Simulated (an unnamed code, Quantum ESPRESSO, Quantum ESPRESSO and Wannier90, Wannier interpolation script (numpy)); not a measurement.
**NbTe2: intrinsic Hall effects**

Aim: the intrinsic anomalous Hall and Nernst conductivities of NbTe2, and how far they are converged.

Method: PBE, plane waves, spinors with spin–orbit coupling; Wannier interpolation, in Quantum ESPRESSO and Wannier90.

## Step 1: The starting structure

Symmetry: P-3m1, No. 164, trigonal system. The conventional cell has a = 3.720 Å, b = 3.720 Å, c = 7.148 Å, α = 90.00°, β = 90.00°, γ = 120.00°. Nearest to Nb lie 6 Te at 2.81 Å. Nearest to Te lie 3 Nb at 2.81 Å. Farther neighbours and most contacts between anions are not listed.

The cell is taken from the Materials Project. The cell comes from a database of computed structures and need not be a phase that has been made.

## Step 2: The state with spin–orbit coupling

Anomalous and spin Hall currents need spin–orbit coupling here, so the states are spinors from the start. The run fixes the density and the energy scale for the windows of the Wannier step. With the coupling on, the direction of the moments lowers the symmetry and decides which components may be finite.

Starting order: parallel moments, majority spin along (0.00, 0.00, 1.00).

The input, scf.in:

```
&control
  calculation = 'scf', prefix = 'w', outdir = './tmp', pseudo_dir = './pseudo'
/
&system
  ibrav = 0, nat = 3, ntyp = 2
  ecutwfc = 70
  occupations = 'smearing', smearing = 'fd', degauss = 0.003675
  nbnd = 59
  noncolin = .true., lspinorb = .true.
  starting_magnetization(1) = 0.115, angle1(1) = 0.0000, angle2(1) = 0.0000
/
&electrons
  conv_thr = 1e-09, mixing_beta = 0.4, mixing_mode = 'plain', electron_maxstep = 100
/
CELL_PARAMETERS angstrom
 3.72046408 0.00000000 0.00000000
 -1.86023204 3.22201641 0.00000000
 0.00000000 0.00000000 7.14826647
ATOMIC_SPECIES
 Nb 1.0 Nb.upf
 Te 1.0 Te.upf
ATOMIC_POSITIONS crystal
 Nb 0.00000000 0.00000000 0.00000000
 Te 0.66666667 0.33333333 0.74563223
 Te 0.33333333 0.66666667 0.25436777
K_POINTS automatic
 7 7 3 0 0 0
```

Launch:

```sh
OMP_NUM_THREADS=1 mpirun -n 4 pw.x -nk 4 -in scf.in > scf.out
```

The program printed:

```text
[excerpt: banner, timings and solver notes left out]
Program PWSCF v.7.5 starts
     bravais-lattice index     =            0
     lattice parameter (alat)  =       7.0307  a.u.
     unit-cell volume          =     578.2587 (a.u.)^3
     number of atoms/cell      =            3
     number of atomic types    =            2
     number of electrons       =        45.00
     number of Kohn-Sham states=           59
     kinetic-energy cutoff     =      70.0000  Ry
     charge density cutoff     =     280.0000  Ry
     scf convergence threshold =      1.0E-09
     mixing beta               =       0.4000
     number of iterations used =            8  plain     mixing
     Exchange-correlation= PBE
                           (   1   4   3   4   0   0   0)
     Noncollinear calculation with spin-orbit
     celldm(1)=   7.030658  celldm(2)=   0.000000  celldm(3)=   0.000000
     celldm(4)=   0.000000  celldm(5)=   0.000000  celldm(6)=   0.000000
     crystal axes: (cart. coord. in units of alat)
               a(1) = (   1.000000   0.000000   0.000000 )
               a(2) = (  -0.500000   0.866025   0.000000 )
               a(3) = (   0.000000   0.000000   1.921337 )
     reciprocal axes: (cart. coord. in units 2 pi/alat)
               b(1) = (  1.000000  0.577350 -0.000000 )
[... cut ...]
     estimated scf accuracy    <          6.9E-09 Ry
     total magnetization       =     0.00     0.00     0.00 Bohr mag/cell
     absolute magnetization    =     0.01 Bohr mag/cell
     iteration #100     ecut=    70.00 Ry     beta= 0.40
     total energy              =    -543.90533913 Ry
     estimated scf accuracy    <          7.2E-09 Ry
     total magnetization       =    -0.00     0.00     0.00 Bohr mag/cell
     absolute magnetization    =     0.01 Bohr mag/cell
     End of self-consistent calculation
     convergence NOT achieved after 100 iterations: stopping
     XML data file, charge density
     Called by init_run:
     Called by electrons:
     Called by c_bands:
     Called by *egterg:
     Called by h_psi:
                                        0.00s GPU  (    2627 calls)
     General routines
     Parallel routines
=------------------------------------------------------------------------------=
   JOB DONE.
=------------------------------------------------------------------------------=
=------------------------------------------------------------------------------=
   JOB DONE.
=------------------------------------------------------------------------------=
```

Run time: 15 min. Hardware: 4 MPI ranks of Arm Neoverse V1, shared host.

No converged result was reached; the numbers in the log don't describe the system.

## Step 3: Summary of results

```yaml
hall_conductivities: none obtained
```

What this shows: The self-consistent run didn't converge, so no Wannier model was built.

[Logs and program files are shortened in this print: banners, set-up blocks, solver, clock and traceback lines can be left out without a mark of their own.]

[Logs are printed without paths, hosts, clocks, repeated set-up lines and the standing remarks that a program may print on its own settings, such as how far it seeks lower states.]

[Hosts, paths, dates, database ids (printed as entryN), source tags and the programs' standing remarks are cut or masked in the printed files.]

[Where a cell is said to come from a database of computed structures, the database is the Materials Project.]

[Lattice constants of own cells that a recipe calls measured were typed without a cited source.]
